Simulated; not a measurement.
**AgI (F-43m): converging a phonon calculation**

How do the frequencies of AgI (F-43m) move with q mesh, k mesh and cutoff?

Main program and level: unnamed code; DFT LDA, scalar-relativistic, plane waves, PAW; PAW set soft_1.

The database entry behind the starting cell differs from later determinations by our own check (about 0.3 % short), so it need not match the best structure at ambient conditions.

### Step 1. Set-up

Symmetry: F-43m, No. 216, cubic system. The conventional cell has a = 6.348 Å, b = 6.348 Å, c = 6.348 Å, α = 90.00°, β = 90.00°, γ = 90.00°. Nearest to Ag lie 4 I at 2.75 Å. Nearest to I lie 4 Ag at 2.75 Å. Farther neighbours and most contacts between anions are not listed.

### Step 2. Tight relaxation

The k mesh is raised to 12×12×12 since a zone-centre run on the first mesh warned that it was too coarse for the force constants, and the cell is relaxed again on it.

input.yaml

```yaml
crystal:
  lattice:
    - [0.0, 3.1740386825, 3.1740386825]
    - [3.1740386825, 0.0, 3.1740386825]
    - [3.1740386825, 3.1740386825, 0.0]
  atoms:
    - { symbol: Ag, position: [0.0, 0.0, 0.0] }
    - { symbol: I, position: [0.25, 0.25, 0.25] }
kpoints:
  mp_grid: { grid: [12, 12, 12] }
hamiltonian:
  xc: lda
  pseudopotentials: { kind: paw, paw: { folder: soft_1 }, xc_functional: pbe }
scf:
  occupations: { method: fixed }
output:
  forces: true
  stress: true
  eigenvalues: true
relax:
  adjacent_minimum: "off"
  f_tol: 0.001
  max_steps: 60
  cell: { stress_tol: 0.01 }
```

Started as:

```bash
> dft run input.yaml --threads 4 --pin off --max-ram 10240MiB --backend cpu --events-out ev --progress --plain --runs-dir out
```

Numbers of over 12 decimals in the logs are rounded to 6 here.

Log:

```text
Engine: dft, x86_64-unknown-linux-gnu
Pseudopotentials: kind: paw
Pseudopotential: Ag, paw, valence charge 19, recommended cutoff 420 eV (normal), soft_1/Ag.paw
Pseudopotential: I, paw, valence charge 17, recommended cutoff 420 eV (normal), soft_1/I.paw
Functional definition: SPW92
  exchange = slater_x
  correlation = pw_c
Crystal: 2 atoms, lattice volume = 63.954 Å³
[...]
--- Relaxed structure (1 steps of the walk, 1 accepted, 1 SCFs on fresh bases) ---
  F+E_penalty+E_count = -14814.43799633 eV   max|allowed force component| = 7.517e-17 eV/Å   (the final SCF, on the basis selected at the relaxed cell)
  cell:  # Å, volume = 63.9538 Å³
    - [0.0, 3.1740386825, 3.1740386825]
    - [3.1740386825, 0.0, 3.1740386825]
    - [3.1740386825, 3.1740386825, 0.0]
  atoms:
    - { symbol: Ag, position: [0.0, 0.0, 0.0] }
    - { symbol: I, position: [0.25, 0.25, 0.25] }
[key lines of the parts left out:]
SCF converged after 6 iterations
Free energy (F): -14814.437996 eV
Fermi energy:    7.561886 eV
P = ⅓ Tr σ = -0.0021 GPa (-0.021 kbar)
```

Elapsed: 3.7 s, on 4 threads of AMD EPYC 7R13 (Zen 3), shared host; peak memory 0.47 GiB.

Little changed from the start: no atom moved by 0.005 Å and no cell edge by 0.1 %.

This step gave:

| Quantity | Value |
| --- | --- |
| pressure | -0.002091 GPa |
| gap on the k-mesh | 1.058 eV |
| volume per atom | 31.98 Å³ |
| direct gap on mesh | 1.058 eV |

The forces vanish by symmetry and the pressure is -0.002 GPa, within the tolerances set. The cell now holds 31.98 Å³/atom.

### Step 3. The dispersion

Stability and thermal properties need the whole zone. Linear response on a 4×4×4 q mesh gives force constants as far as a supercell of that size would, and the tensors from the zone-centre run are typed in so that the long-range dipole term is interpolated apart.

input.yaml, the sections that differ from step 2:

```yaml
output:
  eigenvalues: true
phonons:
  method: dfpt
  qmesh: [4, 4, 4]
  temperatures: { t_max: 1000, t_step: 50 }
  qpath:
    path:
      - [[0.0, 0.0, 0.0], [-0.5, -0.5, 0.0], [-0.375, -0.375, 0.25]]
      - [[-0.375, 0.0, 0.375], [0.0, 0.0, 0.0], [0.0, 0.0, 0.5], [-0.5, -0.25, 0.25], [-0.5, -0.5, 0.0]]
    npoints: 10
  non_analytic_term:
    high_frequency_dielectric_tensor: [[5.9302, 0.0, 0.0], [0.0, 5.9302, 0.0], [0.0, 0.0, 5.9302]]
    born_effective_charges:
      - { species: Ag, tensor: [[1.1802, 0.0, 0.0], [0.0, 1.1802, 0.0], [0.0, 0.0, 1.1802]] }
      - { species: I, tensor: [[-1.1802, 0.0, 0.0], [0.0, -1.1802, 0.0], [0.0, 0.0, -1.1802]] }
    source: "zone-centre run at this cell"
# crystal, kpoints, hamiltonian, scf: as in step 2
# relax: removed
```

Log:

```text
Warning: phonons: the dynamical matrix that this run interpolates holds no multipole term above the dipole-dipole one, and a site of this crystal is no centre of inversion, so its interpolated transverse optical and acoustic branches and sound speeds can stay off near Gamma, and the density of states and the thermodynamics with them. What a run solves at a wave vector of phonons.qpoints, Gamma apart, where the deck admits one, is free of this, and under fd what a larger phonons.supercell samples
[...]
Crystal: 2 atoms, lattice volume = 63.954 Å³
Basis set: ecut = 420 eV, 1243 PW (Γ), exchange–correlation on 64×64×64 points (8 copies of the dense FFT grid, shifted against one another)
Bands: 22, of which v1, the nominal top of the filled ones, is band 18 counted from 1 (17 counted from 0)
Symmetry: 24 space group operations
k-points: 72 of 1728 (time reversal used)
[...]
SCF iter   1: F=—  HF=-14815.125714 eV  |F-HF|=—  |Δ(HF+E_count)|=         —  Δρ=4.38e-2  dr2=2.05e0  ethr=3.10e-3  ⟨swp⟩=4.8  Hψ=6113  notcnv=0  defer=133
[...]
SCF iter  10: F=-14814.437997 eV  HF=-14814.437997 eV  |F-HF|=5.46e-12  |Δ(HF+E_count)|=  1.46e-11  Δρ=5.24e-8  dr2=2.71e-12  ethr=1.00e-12  ⟨swp⟩=11.4  Hψ=10376  notcnv=0
SCF 1 converged in 10 iterations: F = -14814.437997 eV  dr2 = 2.71e-12
[...]
NSCF: frozen V_eff on 72 k-points
[...]
DFPT response loops at q = (0, 0, 0) (fractional): preconditioner auto → none (the input reference at scf.mixing.eps_inf says where Resta's filter doesn't serve); β = 0.50; Broyden in place of MSR1
[...]
SCF converged after 10 iterations
Free energy (F): -14814.437997 eV
[...]
Internal energy: -14814.437997 eV  (E = F + TS)
E sigma→0 (E₀):  -14814.437997 eV
Fermi energy:    7.561888 eV
[...]
--- Band table (eV; the first three rows and the last of 72) ---
  k-point 0: bands = [... 14 lower, 4.1369, 7.5619, 7.5619, 7.5619, 8.6204, 13.1013, 13.1013, 13.1013]
  k-point 1: bands = [... 14 lower, 4.1344, 7.1181, 7.5022, 7.5022, 9.0221, 12.9645, 13.1923, 13.1923]
  k-point 2: bands = [... 14 lower, 4.1301, 6.3757, 7.3438, 7.3438, 9.5969, 12.8435, 13.4077, 13.4077]
  k-point 71: bands = [... 14 lower, 4.3809, 4.5160, 5.0607, 5.6935, 12.3724, 12.5496, 13.7854, 14.3856]
--- Phonons (Γ-DFPT): 2 representative perturbations + reference (Σ response iterations 6) ---
  ASR residual: 1.323e-4 → 0.000e0 eV/Å²; symmetrization residual: 3.945e-5 eV/Å²
  ASR residual per site (eV/Å²): 1.32e-4 6.77e-5
  Γ frequencies (cm⁻¹): 0.00 0.00 0.00 117.51 117.51 117.51
--- Phonons (arbitrary-q DFPT): 8 irreducible q on the 4×4×4 mesh ---
  q = [0.0000, 0.0000, 0.0000] (star 1, of the zone-centre solve; hermiticity 2.66e-5, symmetrization 1.07e-11): -0.00 0.00 0.00 117.51 117.51 117.51
  q = [0.0000, 0.0000, 0.2500] (star 8, 2 solved perturbations on 936 of 1728 k-point pairs; hermiticity 4.28e-6, symmetrization 6.48e-12): 17.23 17.23 61.00 121.79 121.79 131.62
[...]
q = [0.0000, 0.2500, 0.2500] (star 6, 4 solved perturbations in 1608 linear systems a pass and spin channel, the states on 510 of 1728 k-point pairs; hermiticity 3.47e-6, symmetrization 1.34e-12): 24.66 24.66 66.07 126.21 126.21 128.63
[...]
sum rule: each row above includes the acoustic sum rule's correction from the zone centre's row sums; it moved no ω² by more than (0.58 cm⁻¹)²
  mesh force constants: q→R imaginary residual 1.96e-18; ASR residual 1.323e-4 → 0.000e0 eV/Å²; symmetrization residual 3.553e-15 eV/Å²
  interpolated dispersion: 63 rows × 6 modes
  density of states and harmonic sums: on the 20×20×20 q-mesh, interpolated from the force constants of a 4×4×4 supercell (with the dipole–dipole term of supplied tensors)
  largest difference from the sums on the solved wave vectors: F 1.29e-2 eV, S 1.69e-5 and C_V 4.01e-6 eV/K
  zero-point energy: 0.032315 eV/cell   skipped modes (ω ≤ 0): 3   left out of the sums: 6.25e-5 of the cell's modes: C_V's classical limit lies that fraction below 3 k_B per atom; for a crystal, a wire or a layer, F and S can be off by more, and a phonons.interpolated_qmesh denser along its periods is the remedy for the sampling
```

Run time: 5.5 min. Hardware: 4 threads; peak memory 4.8 GiB; 21 min of CPU time.

In the SCF lines HF is the Harris–Foulkes energy and dr2 the Hartree energy of the density residual, in eV; the loop may stop once dr2 is under the threshold and the program's other checks hold. Hψ counts applications of the Hamiltonian.

This step gave:

```
sum-rule residual before enforcement                       : 1.32e-4 eV/Å²
lowest frequency on the path                               : 0 cm⁻¹
point group                                                : -43m
highest frequency on the path or at a solved wavevector    : 138 cm⁻¹
mean frequency                                             : 86.9 cm⁻¹
Debye temperature (second moment)                          : 182 K
logarithmic mean frequency                                 : 70.3 cm⁻¹
highest optical mode at the zone centre (no LO-TO term)    : 117.5 cm⁻¹
lowest optical zone-centre mode                            : 117.5 cm⁻¹
lowest mode on the q mesh (acoustic modes at Γ apart)      : 17.23 cm⁻¹
zero-point energy per atom                                 : 16.16 meV
heat capacity at 300 K                                     : 24.49 J/(mol atoms K)
vibrational entropy at 300 K                               : 52.28 J/(mol atoms K)
edges of the widest gap between branches, on path and mesh : 99.1, 116.7 cm⁻¹
```

Frequencies (cm⁻¹) solved at each irreducible wavevector; negative means imaginary. Frequencies by wavevector, by row:

```tsv
q in reciprocal lattice units	star	mode 1	mode 2	mode 3	mode 4	mode 5	mode 6
0 0 0	1	0	0	0	117.5	117.5	117.5
0 0 0.25	8	17.2	17.2	61	121.8	121.8	131.6
0 0 -0.5	4	20.5	20.5	83.5	125.5	125.5	133.3
0 0.25 0.25	6	24.7	24.7	66.1	126.2	126.2	128.6
0 0.25 -0.5	24	25.8	34.9	88.2	122.8	129.8	135.7
0 0.25 -0.25	12	23	36	80.4	125	125.8	135.2
0 -0.5 -0.5	3	26.7	26.7	99.1	121.1	133.8	133.8
0.25 -0.5 -0.25	6	34.5	34.8	96.9	116.7	134.4	137.2
```

Interpolated from a 4×4×4 q mesh, with the LO-TO term (at Γ the limit along the path; where Γ stands inside the path, tables give the limit on arrival). Phonon branches along the path, in cm⁻¹:

```tsv
point	branch 1	branch 2	branch 3	branch 4	branch 5	branch 6
Γ	0	0	0	118	118	130
halfway	25	25	66	126	126	129
X	27	27	99	121	134	134
halfway	26	31	98	120	133	136
U	26	36	96	120	131	138
jump to K	26	36	96	120	131	138
halfway	19	32	67	123	126	131
Γ	0	0	0	118	118	130
halfway	17	17	61	122	122	132
L	20	20	84	126	126	133
halfway	27	34	88	123	129	136
W	34	35	97	117	134	137
halfway	31	31	98	119	134	136
X	27	27	99	121	134	134
```

The phonon branches as a text plot (rows in cm⁻¹):

```
    135 |         **************             ********************
    129 |*********       ****   *************       *****
    124 |   **** ******    *********        ************        *
    118 |***           ****       **********            ********
    112 |
    106 |
    101 |            ****                                     ***
     95 |           *    ***                            ******
     89 |         **        *                         **
     83 |        *           **                 ******
     78 |       *              *              **
     72 |
     66 |      *                *            *
     60 |                                   *
     55 |    **                  *
     49 |                                  *
     43 |   *                     **      *
     37 |                *******                       *****
     32 |  *           **       *   *               ***********
     26 |      ****************  *       *         * **        **
     20 |    **                ** **         ********
     14 | ***                    *****  *  **
      9 | *                         **   **
      3 |*                           ****
         Γ           X  U|K            Γ         L        W     X
```

Symmetry leaves 8 wavevectors to solve. The lowest mode among them, the acoustic zeros apart, lies at q = (0, 0, 0.25) and is real, 17.2 cm⁻¹.

### Step 4. Another q mesh, q mesh 2×2×2

The q mesh is changed to 2×2×2, to see how far the force constants must reach.

Edit input.yaml of step 3 so:

```diff
@@ -19,3 +19,3 @@
   method: dfpt
-  qmesh: [4, 4, 4]
+  qmesh: [2, 2, 2]
   temperatures: { t_max: 1000, t_step: 50 }
```

Log:

```text
[...]
Crystal: 2 atoms, lattice volume = 63.954 Å³
Basis set: ecut = 420 eV, 1243 PW (Γ), exchange–correlation on 64×64×64 points (8 copies of the dense FFT grid, shifted against one another)
Bands: 22, of which v1, the nominal top of the filled ones, is band 18 counted from 1 (17 counted from 0)
Symmetry: 24 space group operations
k-points: 72 of 1728 (time reversal used)
[...]
SCF iter   1: F=—  HF=-14815.125714 eV  |F-HF|=—  |Δ(HF+E_count)|=         —  Δρ=4.38e-2  dr2=2.05e0  ethr=3.10e-3  ⟨swp⟩=4.8  Hψ=6113  notcnv=0  defer=133
[...]
SCF iter  10: F=-14814.437997 eV  HF=-14814.437997 eV  |F-HF|=5.46e-12  |Δ(HF+E_count)|=  1.46e-11  Δρ=5.24e-8  dr2=2.71e-12  ethr=1.00e-12  ⟨swp⟩=11.4  Hψ=10376  notcnv=0
SCF 1 converged in 10 iterations: F = -14814.437997 eV  dr2 = 2.71e-12
[...]
SCF converged after 10 iterations
Free energy (F): -14814.437997 eV
[...]
Internal energy: -14814.437997 eV  (E = F + TS)
E sigma→0 (E₀):  -14814.437997 eV
Fermi energy:    7.561888 eV
[...]
--- Band table (eV; the first three rows and the last of 72) ---
  k-point 0: bands = [... 14 lower, 4.1369, 7.5619, 7.5619, 7.5619, 8.6204, 13.1013, 13.1013, 13.1013]
  k-point 1: bands = [... 14 lower, 4.1344, 7.1181, 7.5022, 7.5022, 9.0221, 12.9645, 13.1923, 13.1923]
  k-point 2: bands = [... 14 lower, 4.1301, 6.3757, 7.3438, 7.3438, 9.5969, 12.8435, 13.4077, 13.4077]
  k-point 71: bands = [... 14 lower, 4.3809, 4.5160, 5.0607, 5.6935, 12.3724, 12.5496, 13.7854, 14.3856]
[...]
ASR residual: 1.323e-4 → 0.000e0 eV/Å²; symmetrization residual: 3.945e-5 eV/Å²
  ASR residual per site (eV/Å²): 1.32e-4 6.77e-5
  Γ frequencies (cm⁻¹): 0.00 0.00 0.00 117.51 117.51 117.51
--- Phonons (arbitrary-q DFPT): 3 irreducible q on the 2×2×2 mesh ---
[...]
interpolated dispersion: 63 rows × 6 modes
[...]
```

It took 50 s on 4 threads; peak memory 1.6 GiB; 3.2 min of CPU time.

Numbers from this step:

```yaml
highest_frequency_on_the_path_or_at_a_solved_wavevector: 139 cm⁻¹
mean_frequency: 86.5 cm⁻¹
debye_temperature_second_moment: 181 K
logarithmic_mean_frequency: 69.9 cm⁻¹
lowest_mode_on_the_q_mesh_acoustic_modes_at_gamma_apart: 20.53 cm⁻¹
zero_point_energy_per_atom: 16.09 meV
vibrational_entropy_at_300_k: 52.44 J/(mol atoms K)
edges_of_the_widest_gap_between_branches_on_path_and_mesh: 99.1, 113.6 cm⁻¹
```

Frequencies (cm⁻¹) solved at each irreducible wavevector; negative means imaginary. Frequencies by wavevector, by row:

```tsv
q in reciprocal lattice units	star	mode 1	mode 2	mode 3	mode 4	mode 5	mode 6
0 0 0	1	0	0	0	117.5	117.5	117.5
0 0 -0.5	4	20.5	20.5	83.5	125.5	125.5	133.3
0 -0.5 -0.5	3	26.7	26.7	99.1	121.1	133.8	133.8
```

Interpolated from a 2×2×2 q mesh, rough between the solved points, with the LO-TO term (at Γ the limit along the path; where Γ stands inside the path, tables give the limit on arrival). The phonon branches at the labelled points (cm⁻¹):

```tsv
point	branch 1	branch 2	branch 3	branch 4	branch 5	branch 6
Γ	0	0	0	118	118	130
halfway	19	19	66	126	126	128
X	27	27	99	121	134	134
halfway	26	34	97	119	133	136
U	26	44	92	117	131	138
jump to K	26	44	92	117	131	138
halfway	17	34	63	122	126	130
Γ	0	0	0	118	118	130
halfway	15	15	60	122	122	131
L	20	20	84	126	126	133
halfway	25	41	85	120	129	137
W	38	40	92	114	135	137
halfway	33	33	96	117	135	136
X	27	27	99	121	134	134
```

The phonon branches as a text plot (rows in cm⁻¹):

```
    136 |           ***********                  ****************
    130 |***********   ******  ******************    ****
    125 |    ********        *******         ********
    119 |****        ********    ************        ****    ****
    113 |                                                ****
    107 |
    101 |            **                                        **
     96 |           *  ***                                  ***
     90 |         **      **                            ****
     84 |        *          *                   ********
     78 |       *            **                *
     72 |                      *              *
     67 |      *                             *
     61 |                       *           *
     55 |    **                  *
     49 |                  **              *
     43 |   *            **  **   **                  ****
     38 |               *      *          *          *   *****
     32 |              *        *   *               *   *    **
     26 |  *     ************    *       *         * ***       **
     20 |      **            ***  **          *******
     14 | * ***                 **  **  *  ***
      9 |  *                      ****   **
      3 |**                          ****
         Γ           X  U|K            Γ         L        W     X
```

The mean frequency is 86.5 cm⁻¹, -0.4 cm⁻¹ against the base run.

The highest branch reaches 139 cm⁻¹ on this path, between K and Γ. No branch goes imaginary on this path.

### Step 5. Another q mesh, q mesh 3×3×3

The q mesh is changed to 3×3×3, to see how far the force constants must reach.

Edit input.yaml of step 4 so:

```diff
@@ -19,3 +19,3 @@
   method: dfpt
-  qmesh: [2, 2, 2]
+  qmesh: [3, 3, 3]
   temperatures: { t_max: 1000, t_step: 50 }
```

Log:

```text
[...]
Crystal: 2 atoms, lattice volume = 63.954 Å³
Basis set: ecut = 420 eV, 1243 PW (Γ), exchange–correlation on 64×64×64 points (8 copies of the dense FFT grid, shifted against one another)
Bands: 22, of which v1, the nominal top of the filled ones, is band 18 counted from 1 (17 counted from 0)
Symmetry: 24 space group operations
k-points: 72 of 1728 (time reversal used)
[...]
k-point 71: bands = [... 14 lower, 4.3809, 4.5160, 5.0607, 5.6935, 12.3724, 12.5496, 13.7854, 14.3856]
[...]
ASR residual: 1.323e-4 → 0.000e0 eV/Å²; symmetrization residual: 3.945e-5 eV/Å²
  ASR residual per site (eV/Å²): 1.32e-4 6.77e-5
  Γ frequencies (cm⁻¹): 0.00 0.00 0.00 117.51 117.51 117.51
--- Phonons (arbitrary-q DFPT): 4 irreducible q on the 3×3×3 mesh ---
[...]
interpolated dispersion: 63 rows × 6 modes
[...]
[key lines of the parts left out:]
SCF converged after 10 iterations
Free energy (F): -14814.437997 eV
Fermi energy:    7.561888 eV
```

Run time: 2.4 min. Hardware: 4 threads; peak memory 2.8 GiB; 9.3 min of CPU time.

This step gave:

* highest frequency on the path or at a solved wavevector: 138.1 cm⁻¹
* mean frequency: 86.6 cm⁻¹
* Debye temperature (second moment): 182 K
* logarithmic mean frequency: 69.4 cm⁻¹
* lowest mode on the q mesh (acoustic modes at Γ apart): 19.37 cm⁻¹
* zero-point energy per atom: 16.11 meV
* vibrational entropy at 300 K: 52.60 J/(mol atoms K)
* edges of the widest gap between branches, on path and mesh: 99.5, 117.1 cm⁻¹

Frequencies (cm⁻¹) solved at each irreducible wavevector; negative means imaginary. Frequencies by wavevector, by row:

```tsv
q in reciprocal lattice units	star	mode 1	mode 2	mode 3	mode 4	mode 5	mode 6
0 0 0	1	0	0	0	117.5	117.5	117.5
0 0 0.3333	8	19.4	19.4	73.7	123.7	123.7	132.4
0 0.3333 0.3333	6	26.6	26.6	82.4	126.3	130.1	130.1
0 0.3333 -0.3333	12	25.9	38.2	92.1	120.8	129.8	138.1
```

The mean frequency is 86.6 cm⁻¹, -0.3 cm⁻¹ against the base run.

[end of part 1 of 3]

[Logs are printed without paths, hosts, clocks, repeated set-up lines and the standing remarks that a program may print on its own settings, such as how far it seeks lower states.]

[Hosts, paths, dates, database ids (printed as entryN), source tags and the programs' standing remarks are cut or masked in the printed files.]
